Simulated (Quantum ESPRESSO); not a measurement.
# Monolayer T-PtS2, strain +4 %: surface electronic structure, part 2 of 3

Aim: the bands that angle-resolved photoemission would see on monolayer T-PtS2, strain +4 %, and the vacuum level. Spin–orbit coupling is left out of the bands unless a step names it.

Quantum ESPRESSO 7.5; DFT, PBEsol, plane waves, ultrasoft GBRV pseudopotentials, scalar-relativistic.

So far, gap on the k-mesh (eV): step 2 (relaxing the atoms) 1.72.

### 3. Self-consistent run

The self-consistent run comes first.

scf.in

```
&control
  calculation = 'scf'
  prefix = 'pes'
  outdir = './tmp'
  pseudo_dir = './pp'
  tprnfor = .true.
/
&system
  ibrav = 0
  nat = 3
  ntyp = 2
  ecutwfc = 40.0
  ecutrho = 200.0
  occupations = 'smearing'
  nbnd = 22
  smearing = 'fd'
  degauss = 0.00147
/
&electrons
  conv_thr = 1.8e-08
  mixing_beta = 0.3
  electron_maxstep = 120
  mixing_mode = 'local-TF'
/
ATOMIC_SPECIES
S 32.0600 s_pbesol_v1.4.uspp.F.UPF
Pt 195.0840 pt_pbesol_v1.4.uspp.F.UPF
CELL_PARAMETERS angstrom
 3.684928140 0.000000000 0.000000000
 -1.842464070 3.191239890 0.000000000
 0.000000000 0.000000000 17.287615570
ATOMIC_POSITIONS crystal
S 0.333333330 0.666666670 0.565269960
Pt 0.000000000 0.000000000 0.500000000
S 0.666666670 0.333333330 0.434730040
K_POINTS automatic
12 12 1 0 0 0
```

Launch:

```
OMP_NUM_THREADS=1 mpirun -n 4 pw.x -nk 4 -in scf.in > scf.out
```

The program printed:

```text
[banner, memory and clock lines left out]
Program PWSCF v.7.5 starts

          URL

     Message from routine setup:
     using ibrav=0 with symmetry is DISCOURAGED, use correct ibrav instead

     G-vector sticks info

     bravais-lattice index     =            0
     lattice parameter (alat)  =       6.9635  a.u.
     unit-cell volume          =    1371.8928 (a.u.)^3
     number of atoms/cell      =            3
     number of atomic types    =            2
     number of electrons       =        28.00
     number of Kohn-Sham states=           22
     kinetic-energy cutoff     =      40.0000  Ry
     charge density cutoff     =     200.0000  Ry
     scf convergence threshold =      1.8E-08
     mixing beta               =       0.3000
     number of iterations used =            8  local-TF  mixing
     Exchange-correlation= SLA  PW   PSX  PSC
                           (   1   4  10   8   0   0   0)

     celldm(1)=   6.963505  celldm(2)=   0.000000  celldm(3)=   0.000000
     celldm(4)=   0.000000  celldm(5)=   0.000000  celldm(6)=   0.000000

     crystal axes: (cart. coord. in units of alat)
               a(1) = (   1.000000   0.000000   0.000000 )
               a(2) = (  -0.500000   0.866025   0.000000 )
               a(3) = (   0.000000   0.000000   4.691439 )

     reciprocal axes: (cart. coord. in units 2 pi/alat)
               b(1) = (  1.000000  0.577351 -0.000000 )
               b(2) = (  0.000000  1.154701  0.000000 )
               b(3) = (  0.000000 -0.000000  0.213154 )

     PseudoPot. # 1 for S  read from file:
     ./pp/s_pbesol_v1.4.uspp.F.UPF
     Pseudo is Ultrasoft + core correction, Zval =  6.0
     Generated by new atomic code, or converted to UPF format
     Using radial grid of  907 points,  6 beta functions with:
                l(1) =   0
                l(2) =   0
                l(3) =   1
                l(4) =   1
                l(5) =   2
                l(6) =   2
     Q(r) pseudized with  8 coefficients,  rinner =    1.300   1.300   1.300
                                                       1.300   1.300

     PseudoPot. # 2 for Pt read from file:
     ./pp/pt_pbesol_v1.4.uspp.F.UPF
     Pseudo is Ultrasoft + core correction, Zval = 16.0
     Generated by new atomic code, or converted to UPF format
     Using radial grid of  985 points,  6 beta functions with:
                l(1) =   0
                l(2) =   0
                l(3) =   1
                l(4) =   1
                l(5) =   2
                l(6) =   2
     Q(r) pseudized with  8 coefficients,  rinner =    1.300   1.300   1.300
                                                       1.300   1.300

     atomic species   valence    mass     pseudopotential
     S                 6.00    32.06000     S ( 1.00)
     Pt               16.00   195.08400     Pt( 1.00)

     12 Sym. Ops., with inversion, found

   Cartesian axes

     site n.     atom                  positions (alat units)
         1        S      tau(   1) = (  -0.0000000   0.5773500   2.6519295  )
         2        Pt     tau(   2) = (   0.0000000   0.0000000   2.3457195  )
         3        S      tau(   3) = (   0.5000000   0.2886750   2.0395095  )

     number of k points=    19  Fermi-Dirac smearing, width (Ry)=  0.0015
                       cart. coord. in units 2pi/alat
        k(    1) = (   0.0000000   0.0000000   0.0000000), wk =   0.0138889
        k(    2) = (   0.0000000   0.0962251   0.0000000), wk =   0.0833333
        k(    3) = (   0.0000000   0.1924502   0.0000000), wk =   0.0833333
        k(    4) = (   0.0000000   0.2886753   0.0000000), wk =   0.0833333
        k(    5) = (   0.0000000   0.3849004   0.0000000), wk =   0.0833333
        k(    6) = (   0.0000000   0.4811254   0.0000000), wk =   0.0833333
        k(    7) = (   0.0000000  -0.5773505   0.0000000), wk =   0.0416667
        k(    8) = (   0.0833333   0.1443376   0.0000000), wk =   0.0833333
        k(    9) = (   0.0833333   0.2405627   0.0000000), wk =   0.1666667
        k(   10) = (   0.0833333   0.3367878   0.0000000), wk =   0.1666667
        k(   11) = (   0.0833333   0.4330129   0.0000000), wk =   0.1666667
        k(   12) = (   0.0833333   0.5292380   0.0000000), wk =   0.1666667
        k(   13) = (   0.1666667   0.2886753   0.0000000), wk =   0.0833333
        k(   14) = (   0.1666667   0.3849004   0.0000000), wk =   0.1666667
        k(   15) = (   0.1666667   0.4811254   0.0000000), wk =   0.1666667
        k(   16) = (   0.1666667   0.5773505   0.0000000), wk =   0.0833333
        k(   17) = (   0.2500000   0.4330129   0.0000000), wk =   0.0833333
        k(   18) = (   0.2500000   0.5292380   0.0000000), wk =   0.1666667
        k(   19) = (   0.3333333   0.5773505   0.0000000), wk =   0.0277778

     Dense  grid:    65655 G-vectors     FFT dimensions: (  32,  32, 150)

     Smooth grid:    46709 G-vectors     FFT dimensions: (  30,  30, 135)

     Initial potential from superposition of free atoms

     starting charge      27.4999, renormalised to      28.0000

     negative rho (up, down):  1.822E-01 0.000E+00
     Starting wfcs are   20 randomized atomic wfcs +    2 random wfcs

     per-process dynamical memory:    54.9 Mb

     Self-consistent Calculation

     iteration #  1     ecut=    40.00 Ry     beta= 0.30
     Davidson diagonalization with overlap
     ethr =  1.00E-02,  avg # of iterations =  9.1

     negative rho (up, down):  1.730E-01 0.000E+00

     total energy              =    -258.77184202 Ry
     estimated scf accuracy    <       2.47016886 Ry

     iteration #  2     ecut=    40.00 Ry     beta= 0.30
     Davidson diagonalization with overlap
     ethr =  8.82E-03,  avg # of iterations =  1.0

     negative rho (up, down):  1.691E-01 0.000E+00

     total energy              =    -258.45777640 Ry
     estimated scf accuracy    <       0.97621041 Ry

     iteration #  3     ecut=    40.00 Ry     beta= 0.30
     Davidson diagonalization with overlap
     ethr =  3.49E-03,  avg # of iterations =  2.0

     negative rho (up, down):  1.793E-01 0.000E+00

     total energy              =    -258.64488212 Ry
     estimated scf accuracy    <       0.02908570 Ry

     iteration #  4     ecut=    40.00 Ry     beta= 0.30
     Davidson diagonalization with overlap
     ethr =  1.04E-04,  avg # of iterations =  6.7

     negative rho (up, down):  1.898E-01 0.000E+00

     total energy              =    -258.65230992 Ry
     estimated scf accuracy    <       0.01638148 Ry

     iteration #  5     ecut=    40.00 Ry     beta= 0.30
     Davidson diagonalization with overlap
     ethr =  5.85E-05,  avg # of iterations =  1.3

[...]
ethr =  5.32E-06,  avg # of iterations =  6.5

     negative rho (up, down):  1.819E-01 0.000E+00

     total energy              =    -258.65245828 Ry
     estimated scf accuracy    <       0.00029089 Ry

     iteration #  8     ecut=    40.00 Ry     beta= 0.30
     Davidson diagonalization with overlap
     ethr =  1.04E-06,  avg # of iterations =  5.6

     negative rho (up, down):  1.763E-01 0.000E+00

     total energy              =    -258.65213486 Ry
     estimated scf accuracy    <       0.00069410 Ry

     iteration #  9     ecut=    40.00 Ry     beta= 0.30
     Davidson diagonalization with overlap
     ethr =  1.04E-06,  avg # of iterations =  8.9

     negative rho (up, down):  1.740E-01 0.000E+00

     total energy              =    -258.65218255 Ry
     estimated scf accuracy    <       0.00002809 Ry

     iteration # 10     ecut=    40.00 Ry     beta= 0.30
     Davidson diagonalization with overlap
     ethr =  1.00E-07,  avg # of iterations =  7.2

     negative rho (up, down):  1.722E-01 0.000E+00

     total energy              =    -258.65210585 Ry
     estimated scf accuracy    <       0.00029300 Ry

     iteration # 11     ecut=    40.00 Ry     beta= 0.30
     Davidson diagonalization with overlap
     ethr =  1.00E-07,  avg # of iterations =  7.7

     negative rho (up, down):  1.721E-01 0.000E+00

     total energy              =    -258.65214703 Ry
     estimated scf accuracy    <       0.00000209 Ry

     iteration # 12     ecut=    40.00 Ry     beta= 0.30
     Davidson diagonalization with overlap
     ethr =  7.48E-09,  avg # of iterations =  2.2

     negative rho (up, down):  1.721E-01 0.000E+00

     total energy              =    -258.65214704 Ry
     estimated scf accuracy    <       0.00000183 Ry

     iteration # 13     ecut=    40.00 Ry     beta= 0.30
     Davidson diagonalization with overlap
     ethr =  6.52E-09,  avg # of iterations =  1.8

     negative rho (up, down):  1.721E-01 0.000E+00

     total energy              =    -258.65214713 Ry
     estimated scf accuracy    <       0.00000024 Ry

     iteration # 14     ecut=    40.00 Ry     beta= 0.30
     Davidson diagonalization with overlap
     ethr =  8.41E-10,  avg # of iterations =  3.2

     negative rho (up, down):  1.722E-01 0.000E+00

     total energy              =    -258.65214724 Ry
     estimated scf accuracy    <       0.00000006 Ry

     iteration # 15     ecut=    40.00 Ry     beta= 0.30
     Davidson diagonalization with overlap
     ethr =  2.12E-10,  avg # of iterations =  1.7

     negative rho (up, down):  1.722E-01 0.000E+00

     End of self-consistent calculation

          k = 0.0000 0.0000 0.0000 (  5783 PWs)   bands (ev):

   -54.8943 -54.8943 -54.6504 -16.0623 -13.4964  -7.8049  -7.8049  -6.8665
    -4.8798  -4.8798  -2.5775  -2.5612  -2.4979  -2.4979   1.1324   1.1324
     3.2735   3.6549   4.1286   4.1631   5.4834   6.0069

          k = 0.0000 0.0962 0.0000 (  5792 PWs)   bands (ev):

   -54.8953 -54.8945 -54.6503 -15.9806 -13.5345  -7.7606  -7.7471  -6.8037
    -5.0096  -4.9530  -3.1639  -2.4708  -2.4152  -2.1338   0.7187   1.0121
     3.4778   3.9070   4.2689   4.3726   5.3798   6.0476

          k = 0.0000 0.1925 0.0000 (  5786 PWs)   bands (ev):

   -54.8977 -54.8952 -54.6500 -15.7450 -13.6375  -7.6318  -7.5856  -6.6423
    -5.4076  -5.1114  -3.7313  -2.4906  -2.0874  -2.0787  -0.0369   0.7963
     3.9506   4.3041   4.3818   4.7418   5.4688   6.2251

          k = 0.0000 0.2887 0.0000 (  5844 PWs)   bands (ev):

   -54.9012 -54.8961 -54.6496 -15.3867 -13.7777  -7.4719  -7.3610  -6.5713
    -5.8150  -5.2310  -4.0382  -2.7287  -2.4520  -1.9341  -0.4074   0.7111
     3.8706   4.5521   4.8097   5.3367   6.0337   6.5680

          k = 0.0000 0.3849 0.0000 (  5868 PWs)   bands (ev):

   -54.9046 -54.8969 -54.6492 -14.9660 -13.9243  -7.6313  -7.1475  -6.6134
    -5.6825  -5.1895  -4.1498  -3.2089  -3.1425  -2.2488  -0.1100   0.7899
     3.5433   5.1575   5.3732   5.7153   6.3703   7.1424

          k = 0.0000 0.4811 0.0000 (  5852 PWs)   bands (ev):

   -54.9071 -54.8976 -54.6489 -14.5791 -14.0608  -8.1032  -7.0178  -6.2386
    -5.5076  -4.9100  -4.2247  -3.8144  -3.6408  -2.7627   0.3092   0.9105
     3.4849   4.9629   6.1007   6.2510   7.0597   7.5034

          k = 0.0000-0.5774 0.0000 (  5864 PWs)   bands (ev):

   -54.9080 -54.8978 -54.6488 -14.3753 -14.1587  -8.3152  -6.9798  -5.8144
    -5.6812  -4.4480  -4.3897  -4.3336  -3.6054  -3.1147   0.4878   0.9633
     3.5264   4.7390   6.5003   6.9084   7.3840   7.4161

          k = 0.0833 0.1443 0.0000 (  5815 PWs)   bands (ev):

   -54.8969 -54.8951 -54.6501 -15.8219 -13.6049  -7.6717  -7.6389  -6.6904
    -5.1901  -5.1598  -3.6102  -2.4562  -2.1749  -2.0593   0.2257   0.7524
     3.8152   4.1960   4.5300   4.7698   5.1429   6.1600

          k = 0.0833 0.2406 0.0000 (  5850 PWs)   bands (ev):

[...]
4.3144   4.4132   4.6257   5.1609   5.5962   6.4075

          k = 0.0833 0.3368 0.0000 (  5867 PWs)   bands (ev):

[...]
3.9488   4.9660   5.1150   5.7477   6.1872   6.9243

          k = 0.0833 0.4330 0.0000 (  5880 PWs)   bands (ev):

[...]
3.7165   5.3411   5.7624   6.0599   6.7365   7.3598

          k = 0.0833 0.5292 0.0000 (  5874 PWs)   bands (ev):

[...]
3.6852   5.1195   6.4507   6.7087   7.3709   7.3943

          k = 0.1667 0.2887 0.0000 (  5887 PWs)   bands (ev):

[...]
4.5331   4.8811   4.8905   5.7847   5.8535   6.8407

          k = 0.1667 0.3849 0.0000 (  5883 PWs)   bands (ev):

[...]
4.3280   5.3059   5.5655   6.3971   6.5450   7.1008

          k = 0.1667 0.4811 0.0000 (  5883 PWs)   bands (ev):

[...]
4.1718   5.7186   6.2759   6.6456   7.1526   7.5508

          k = 0.1667 0.5774 0.0000 (  5881 PWs)   bands (ev):

   -54.9068 -54.8999 -54.6487 -14.2693 -14.1680  -8.0587  -7.0587  -6.1992
    -5.5618  -5.3238  -4.3893  -4.2034  -3.0322  -2.8618   0.3324   0.3653
     4.1368   5.7884   6.8723   6.9585   7.0020   7.7707

          k = 0.2500 0.4330 0.0000 (  5889 PWs)   bands (ev):

   -54.9055 -54.9004 -54.6488 -14.4784 -14.0578  -7.5885  -7.0941  -6.7749
    -5.5973  -5.4743  -4.3702  -3.7357  -3.2591  -2.2633  -0.0190   0.2968
     4.6067   5.5859   6.2828   7.0651   7.1003   7.2790

          k = 0.2500 0.5292 0.0000 (  5869 PWs)   bands (ev):

   -54.9056 -54.9018 -54.6486 -14.2460 -14.1326  -7.7503  -7.0970  -6.7832
    -5.4713  -5.4203  -4.4686  -4.0086  -3.0811  -2.6103   0.0510   0.2591
     4.6578   6.2537   6.7803   7.0131   7.4549   7.7685

          k = 0.3333 0.5774 0.0000 (  5841 PWs)   bands (ev):

   -54.9040 -54.9039 -54.6485 -14.1583 -14.1583  -7.5746  -7.1101  -7.1101
    -5.4032  -5.4032  -4.5332  -4.0075  -2.8446  -2.8446   0.0987   0.0987
     4.8693   6.9106   7.0556   7.0679   7.0680   7.7868

     the Fermi energy is    -0.8859 ev

!    total energy              =    -258.65214725 Ry
     estimated scf accuracy    <          7.2E-09 Ry
     smearing contrib. (-TS)   =      -0.00000000 Ry
     internal energy E=F+TS    =    -258.65214725 Ry

     The total energy is F=E-TS. E is the sum of the following terms:
     one-electron contribution =    -917.25371366 Ry
     hartree contribution      =     461.44783935 Ry
     xc contribution           =     -73.22708686 Ry
     ewald contribution        =     270.38081393 Ry

     convergence has been achieved in  15 iterations

     negative rho (up, down):  1.722E-01 0.000E+00

     Forces acting on atoms (cartesian axes, Ry/au):

     atom    1 type  1   force =     0.00000000   -0.00000000    0.00089062
     atom    2 type  2   force =     0.00000000    0.00000000    0.00000000
     atom    3 type  1   force =     0.00000000   -0.00000000   -0.00089062

     Total force =     0.001260     Total SCF correction =     0.000089

     XML data file, charge density, pseudopotentials, collected wavefunctions

                                        0.00s GPU  (     386 calls)
```

It took 26 s on 4 MPI ranks of Arm Neoverse V2, shared host.

Numbers from this step:

| Item | Value |
| --- | --- |
| free energy | -3519.1417 eV |
| Fermi energy | -0.8859 eV |
| gap on the k-mesh | 1.448 eV |

### 4. Planar potential and vacuum level

pp.x writes the bare plus Hartree potential and average.x takes its planar mean, whose flat part in the vacuum is the vacuum level.

pp.in

```
&inputpp
  prefix = 'pes'
  outdir = './tmp'
  filplot = 'v.dat'
  plot_num = 11
/
```

average.in

```
1
v.dat
1.0
400
3
3.779
```

Launch:

```
OMP_NUM_THREADS=1 pp.x -in pp.in > pp.out
OMP_NUM_THREADS=1 average.x < average.in > average.out
```

The program printed:

```text
[banner, memory and clock lines left out]
Program POST-PROC v.7.5 starts

          URL

     ./tmp/pes.save/

     IMPORTANT: XC functional enforced from input :
     Exchange-correlation= PBESOL
                           (   1   4  10   8   0   0   0)
     Any further DFT definition will be discarded
     Please, verify this is what you really want

     G-vector sticks info

     negative rho (up, down):  1.722E-01 0.000E+00

     Calling punch_plot, plot_num =  11
     Writing data to file  v.dat
     Message from routine chdens:
     namelist plot not found or invalid, exiting
```

Elapsed: 1.8 s, on 1 MPI rank.

Numbers from this step:

| Item | Value |
| --- | --- |
| ionisation potential, upper face | 6.235 eV |
| upper vacuum level less the lowest empty level (Kohn–Sham affinity) | 4.787 eV |
| ionisation potential, lower face | 6.235 eV |

From the valence-band maximum. Table of planar mean, electrostatic potential by z:

| z (Å) | planar mean, electrostatic potential (eV) |
| --- | --- |
| 0 | 6.23 |
| 1 | 6.23 |
| 2 | 6.23 |
| 3 | 6.23 |
| 4 | 6.23 |
| 5 | 6.22 |
| 6 | 5.88 |
| 7 | -1.41 |
| 8 | -9.61 |
| 9 | -11.9 |
| 10 | -7.15 |
| 11 | 5.36 |
| 12 | 6.19 |
| 13 | 6.23 |
| 14 | 6.23 |
| 15 | 6.23 |
| 16 | 6.23 |
| 17 | 6.23 |

[end of part 2 of 3]

[Logs are printed without paths, hosts, clocks, repeated set-up lines and the standing remarks that a program may print on its own settings, such as how far it seeks lower states.]

[Hosts, paths, dates, database ids (printed as entryN), source tags and the programs' standing remarks are cut or masked in the printed files.]

[Maps of the electrostatic potential energy from the unnamed code leave out the sawtooth potential of an applied field or a dipole correction, so their vacuum need not be flat; work functions include it.]
